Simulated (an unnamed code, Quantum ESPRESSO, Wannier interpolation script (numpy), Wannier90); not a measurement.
# MnHg: Hall conductivities by two programs, part 2 of 2

Aim: run one cell of MnHg through two programs and see how far the Hall conductivities agree.

unnamed code, and Quantum ESPRESSO with Wannier90; PBE, plane waves, spinors with spin–orbit coupling; Wannier interpolation.

So far. Step 4 (Interpolation on dense meshes): On the meshes from coarse to fine the spin Hall component z:xy at 300 K reads 102, 112 and 112 (hbar/e) S/cm. The last step changes it by under 1 %, so at the Fermi energy the sum has settled for this model. Step 5 (SCF on spinors, Quantum ESPRESSO): The run ends ferromagnetic, in the typed pattern.

### Step 7. Overlaps, projections and spin matrices

Level of this step: PBE plane-wave DFT on spinors with spin-orbit coupling, PseudoDojo norm-conserving fully relativistic potentials; Wannier functions (Quantum ESPRESSO).

Overlaps between neighbouring points give spreads and the position operator; the spin matrices serve the spin current.

File pw2wan.in:

```
&inputpp
  outdir = './tmp', prefix = 'w', seedname = 'w'
  write_mmn = .true., write_amn = .true., write_spn = .true., spn_formatted = .true.
/
```

Started as:

```sh
$ OMP_NUM_THREADS=1 mpirun -n 2 pw2wannier90.x -in pw2wan.in > pw2wannier90.out
```

Log:

```text
[excerpt: banner, timings and solver notes left out]
[banner, memory and clock lines left out]
     Reading nscf_save data
     ./tmp/w.save/
     IMPORTANT: XC functional enforced from input :
     Exchange-correlation= PBE
                           (   1   4   3   4   0   0   0)
     Any further DFT definition will be discarded
     Please, verify this is what you really want
     Reading collected, re-writing distributed wavefunctions
      Spin CASE ( non-collinear )
  Wannier mode is: standalone
  -----------------
  *** Reading nnkp
  -----------------
[...]
0.500000    0.500000    0.503802  1  1  1    1.000000
[... cut ...]
  *** Compute  A projections
  Number of local k points =       64
  AMN calculated
  ---------------
  *** Compute  M
  ---------------
  Number of local k points =       64
  MMN calculated
  ------------------
  *** Compute  Spin
  ------------------
  Number of local k points =       64
  SPIN calculated
  *** Orbital terms are not computed
  *** SHC terms are not computed
  ----------------
  *** Write bands
  ----------------
  *** Plot info is not printed
  *** Parity info is not printed
  ------------
  *** Stop pp
  ------------
     Internal routines:
     Internal routines:
```

### Step 8. Subspace and localisation

Wannier90 first disentangles the subspace, then fixes the gauge.

File w.win:

```
num_wann = 36
num_bands = 74
exclude_bands = 1-16
dis_win_max = 51.94
dis_froz_max = 19.71
dis_num_iter = 200
dis_conv_tol = 1e-7
dis_mix_ratio = 0.8
num_iter = 200
conv_tol = 1e-6
conv_window = 4
num_print_cycles = 50
guiding_centres = true
spinors = true
spn_formatted = true
write_u_matrices = true
begin projections
f=0.500000,0.500000,0.500000:s;p;d
f=0.000000,0.000000,0.000000:s;p;d
end projections
begin unit_cell_cart
ang
 3.28800000 0.00000000 0.00000000
 0.00000000 3.28800000 0.00000000
 0.00000000 0.00000000 3.31300000
end unit_cell_cart
begin atoms_frac
Mn 0.50000000 0.50000000 0.50000000
Hg 0.00000000 0.00000000 0.00000000
end atoms_frac
mp_grid = 4 4 4
begin kpoints
 0.0000000000 0.0000000000 0.0000000000
 0.0000000000 0.0000000000 0.2500000000
 0.0000000000 0.0000000000 0.5000000000
 ... (the rest of the uniform mesh)
end kpoints
```

Started as:

```sh
$ OMP_NUM_THREADS=1 mpirun -n 2 wannier90.x w > wannier90.out
```

Log:

```text
[excerpt: banners, tables of k-points and intermediate centres left out]
                                    SYSTEM
                                    ------
                              Lattice Vectors (Ang)
                    a_1     3.288000   0.000000   0.000000
                    a_2     0.000000   3.288000   0.000000
                    a_3     0.000000   0.000000   3.313000
                   Unit Cell Volume:      35.81666  (Ang^3)
                        Reciprocal-Space Vectors (Ang^-1)
                    b_1     1.910944   0.000000   0.000000
[...]
 All done: wannier90 exiting
```

Numbers from this step:

```yaml
gauge_invariant_spread: 25.74 Å²
diagonal_spread: 0.004410 Å²
off_diagonal_spread: 6.047 Å²
total_spread: 31.79 Å²
```

Interpolated by postw90 (geninterp) along a path through the zone, the model misses the run's bands near the Fermi energy by 20 meV r.m.s. (148 meV at most).

### Step 9. Berry-phase sums

The same sums are made on Wannier90's model.

A script takes Wannier90's subspace and gauge as they are, with no iterations of its own, and reads the exact spin matrices. Pairs of states closer than 0.02 eV are damped in the spin and orbital sums (the key broadening serves the optics alone). Meshes are rounded to multiples of the Wannier mesh, and the results are averaged over the point group, which imposes its zeros and equalities. Vectors are given as (σ_yz, σ_zx, σ_xy). The axis is that of the majority spin, which the programs print as a positive magnetization (up less down electrons); the magnetic moment of electrons points against their spin, so papers that count along it give the other sign.

File berry.in:

```
seed = w
model = wannier90
reduce_mesh = true
fermi_energy = 16.70690
temperature = 300
threads = 2
electrons = 19
moments = -0.000 -0.000 3.929  0.000 -0.000 -0.015
meshes = 20 20 20  44 44 44  64 64 64
outer_window = 6.65 51.94
frozen_window = 6.65 19.71
broadening = 0.05
plane = -0.5 -0.5 -0.0  1 0 0  0 1 0
plane_points = 61
node_window = 0.2
node_mesh = 14
```

Started as:

```sh
$ python berry.py berry.in
```

Log:

```text
Wannier interpolation of Berry-phase quantities

 bands 74, functions 36, k-points 64 (4 4 4), neighbours 6
 states in the outer window: 64 to 73; frozen: 22 to 26
 subspace: Omega_I = 25.7352 A^2 [...]; least singular value of the projections 2.35e-01; [...]; share on the trial orbitals 0.9891
 total spread 31.7863 A^2
   n      centre (A)                     spread (A^2)
   1    1.6386    2.3151    1.6509     1.0162
   2    1.6443    2.3633    1.6568     1.0407
   3    1.6415    1.6492    2.3280     1.0160
   4    1.6439    1.6440    0.9342     1.0413
   5    2.3157    1.6487    1.6585     1.0167
   6    0.9247    1.6441    1.6567     1.0408
[...]
sums are averaged over 16 operations of the point group (8 with time reversal)
 Fermi level of the model for 19 electrons at 300 K: 16.6376 eV (-69 meV from the typed one)
 model ready after 7 s

 anomalous Hall conductivity at the Fermi level (S/cm)
   mesh            T = 0: yz          zx          xy    |  T: yz          zx          xy       seconds   points summed
   20   20   20          0.0         0.0       -25.1  |         0.0         0.0       -18.3       9.4      8000
   44   44   44          0.0         0.0       -29.4  |         0.0         0.0        25.6       9.3      8064
   64   64   64          0.0         0.0        -3.2  |         0.0         0.0        14.8      29.6     25920
 mesh 20 20 20: spin Hall z:xy x:yz y:zx      93.4      -8.5     -46.7; orbital     617.2     796.9     808.0; Nernst   0.000   0.000  -0.475
 mesh 44 44 44: spin Hall z:xy x:yz y:zx     108.2     -25.2     -60.5; orbital     647.2     732.0     760.2; Nernst   0.000   0.000  -0.312
 mesh 64 64 64: spin Hall z:xy x:yz y:zx     104.6     -14.8     -64.2; orbital     650.0     727.9     749.1; Nernst   0.000   0.000  -0.167
 largest part removed by the averaging on the shifted mesh 20 20 20 (noise of model and mesh): ahc 11, shc 27, ohc 120

 at the Fermi level, T = 300 K: states below 18.999, density of states 1.310 /eV a cell
 anomalous Nernst conductivity yz zx xy (A/(m K)):     0.000     0.000    -0.167
 plasma energies xx yy zz (eV):    5.987    5.987    5.715
 spin moment of the model (muB):    0.000    0.000    4.000
 orbital moment about the atoms (muB):   0.0000   0.0000   0.0249
 spin Hall conductivity ((hbar/e) S/cm); rows current, columns field
   x         0.0        0.0        0.0
             0.0        0.0      -14.8
             0.0       64.2        0.0
   y         0.0        0.0       14.8
             0.0        0.0        0.0
           -64.2        0.0        0.0
   z         0.0      104.6        0.0
          -104.6        0.0        0.0
             0.0        0.0        0.0
 orbital (atom-centred) Hall conductivity ((hbar/e) S/cm); rows current, columns field
   x         0.0        0.0        0.0
             0.0        0.0      727.9
             0.0     -749.1        0.0
   y         0.0        0.0     -727.9
             0.0        0.0        0.0
           749.1        0.0        0.0
   z         0.0      650.0        0.0
          -650.0        0.0        0.0
             0.0        0.0        0.0
[...]
curvature map on 61 x 61 points: largest |Omega| x y z (A^2)        1.2        1.2       39.2

 touching points of neighbouring bands within 0.2 eV: 26 found (3 s; the search isn't exhaustive)
    k (fractional)              lower band  E-EF (eV)  Chern number
   0.1182   0.1648   0.1634       18       0.176 line or unresolved
  -0.2761   0.0880   0.0000       19       0.174 line or unresolved
   0.0831  -0.2753   0.0000       19       0.174 line or unresolved
   0.1224  -0.1687  -0.1670       18       0.166 line or unresolved
  -0.2736  -0.0712   0.0000       19       0.171 line or unresolved
  -0.0786  -0.2746   0.0000       19       0.173 line or unresolved
   0.2853   0.1331   0.0000       19       0.175 line or unresolved
  -0.1646  -0.1181  -0.1631       18       0.176 line or unresolved
   0.1433   0.2881   0.0000       19       0.171 line or unresolved
  -0.2698   0.0271   0.0000       19       0.166 line or unresolved
   0.0460  -0.2710   0.0000       19       0.168 line or unresolved
   0.2967   0.1703   0.0000       19       0.151 line or unresolved
   0.1734   0.2978   0.0000       19       0.145 line or unresolved
   0.0000   0.0000  -0.2614       19       0.154       -1
   0.1686  -0.1224   0.1669       18       0.166 line or unresolved
   0.2865  -0.1375   0.0000       19       0.174 line or unresolved
  -0.1060   0.2793   0.0000       19       0.176 line or unresolved
   0.2743   0.0762   0.0000       19       0.173 line or unresolved
   0.0340   0.2701   0.0000       19       0.167 line or unresolved
   0.2814   0.1167   0.0000       19       0.177 line or unresolved
   0.0522   0.2715   0.0000       19       0.169 line or unresolved
   0.2867   0.1382   0.0000       19       0.174 line or unresolved
   0.0976   0.2777   0.0000       19       0.175 line or unresolved
  -0.1305   0.2847   0.0000       19       0.174 line or unresolved
   0.2876  -0.1417   0.0000       19       0.173 line or unresolved
   0.0000   0.0000   0.2614       19       0.154       +1

 done after 62 s
```

It took 62 s on 2 threads; peak memory 0.34 GiB; 1.9 min of CPU time.

Counting electrons on the dense mesh moves the Fermi energy by -69 meV from the typed one; the mesh and smearing of the self-consistent run and the miss of the model all enter. All sums of the script use the moved value.

The model follows the run's bands within 1.5 eV of the Fermi energy to 20 meV r.m.s. and 148 meV at worst, inside the 50 and 400 meV that were set as limits.

On the meshes from coarse to fine the Hall conductivity along the spin axis at 300 K reads -18, 26 and 15 S/cm. The value is small, and the last step changes it by about 11.

On the meshes from coarse to fine the spin Hall component z:xy at 300 K reads 93, 108 and 105 (hbar/e) S/cm. The last step changes it by about 3 %.

### Step 10. Side by side

Potentials: norm-conserving in the unnamed code, norm-conserving in Quantum ESPRESSO (the same PseudoDojo files). Cutoffs 1040 and 1115.7 eV, self-consistent meshes 6×6×6 and 6×6×6, smearing 0.05 and 0.05 eV.

```tsv
quantity	unnamed code	Quantum ESPRESSO
Hall conductivity along the spin axis (S/cm)	7	15
spin Hall conductivity ((hbar/e) S/cm)	112	105
miss along the path near the Fermi energy, r.m.s. (eV)	0.02066	0.0203
```

The runs together. Table of anomalous Hall conductivity by shift of the Fermi energy, zero at the neutral filling:

```tsv
shift of the Fermi energy (eV)	unnamed code (S/cm)	Quantum ESPRESSO (S/cm)
-1.50	-157	-148
-1.40	-181	-175
-1.35	-201	-198
-1.25	-236	-241
-1.20	-237	-246
-1.10	-268	-280
-1.00	-294	-315
-0.95	-309	-349
-0.85	-390	-410
-0.75	-401	-417
-0.70	-395	-417
-0.60	-282	-302
-0.55	-261	-276
-0.45	-250	-264
-0.35	-186	-195
-0.30	-141	-147
-0.20	-72.5	-70.3
-0.10	-24.7	-19.4
-0.05	-8.6	-0.3
0.00	7.1	14.8
0.05	19.4	25.2
0.10	26.4	33
0.20	-34.3	-23.8
0.30	-114	-131
0.35	-97.3	-107
0.45	-225	-232
0.55	-289	-441
0.60	-329	-422
0.70	-284	-266
0.75	-14.9	12.7
0.85	375	381
0.95	297	283
1.00	124	112
1.10	117	77.6
1.20	-6.6	-38.2
1.25	-193	-211
1.35	-137	-119
1.40	12.9	287
1.50	307	387
```

### Step 11. Summary of results

* Hall conductivity along the spin axis, the unnamed code: 7 S/cm
* Hall conductivity along the spin axis, Quantum ESPRESSO: 15 S/cm
* spin Hall conductivity, the unnamed code: 112 (hbar/e) S/cm
* spin Hall conductivity, Quantum ESPRESSO: 105 (hbar/e) S/cm

In words: At the Fermi energy the Hall values are small in both programs, 7 and 15. The spin Hall conductivities, 112 and 105, differ by 6.2 % of the larger. In doubt for the unnamed code: the Hall value (on the coarsest mesh the averaging over the point group removed a part that isn't small against it). A shift of the Fermi energy by ±0.1 eV moves the largest component of the unnamed-code model between -24.7 and 26.4 S/cm, so doping, disorder or another functional can change it much. Over the scan the two curves (xy) lie furthest apart at a shift of 1.45 eV (180 against 517), which is 65 % of the larger curve's peak. Both models are summed by one script on like meshes, so this tests the states and the Wannier functions, not the sum. The spin operators differ too: projected for the unnamed code, exact for Quantum ESPRESSO. postw90, at 0 K, on coarse meshes and at the typed Fermi energy (+69 meV from the one used above), gives a Hall vector of (27, 16, -107) S/cm on 12×12×12 and a spin Hall component z:xy of -49.6 on 12×12×12; sums at 0 K on such meshes scatter widely, and this one lies far from the dense value. The self-consistent runs give net moments of 3.98 and 3.98 μB a cell. In the results only the spin Hall component with the spin along the moments is given; where spin–orbit splittings are small, it also hangs on the damping of close pairs (0.02 eV here). Only the intrinsic part is computed; wherever there are carriers, scattering adds side-jump and skew parts of either sign. The typed magnetic state was kept; it was not shown to be the lowest, and a real sample may order otherwise.

[Logs and program files are shortened in this print: banners, set-up blocks, solver, clock and traceback lines can be left out without a mark of their own.]

[Logs are printed without paths, hosts, clocks, repeated set-up lines and the standing remarks that a program may print on its own settings, such as how far it seeks lower states.]

[Hosts, paths, dates, database ids (printed as entryN), source tags and the programs' standing remarks are cut or masked in the printed files.]

[Where a cell is said to come from a database of computed structures, the database is the Materials Project.]

[Lattice constants of own cells that a recipe calls measured were typed without a cited source.]

[This study's Quantum ESPRESSO runs used version 7.5.]
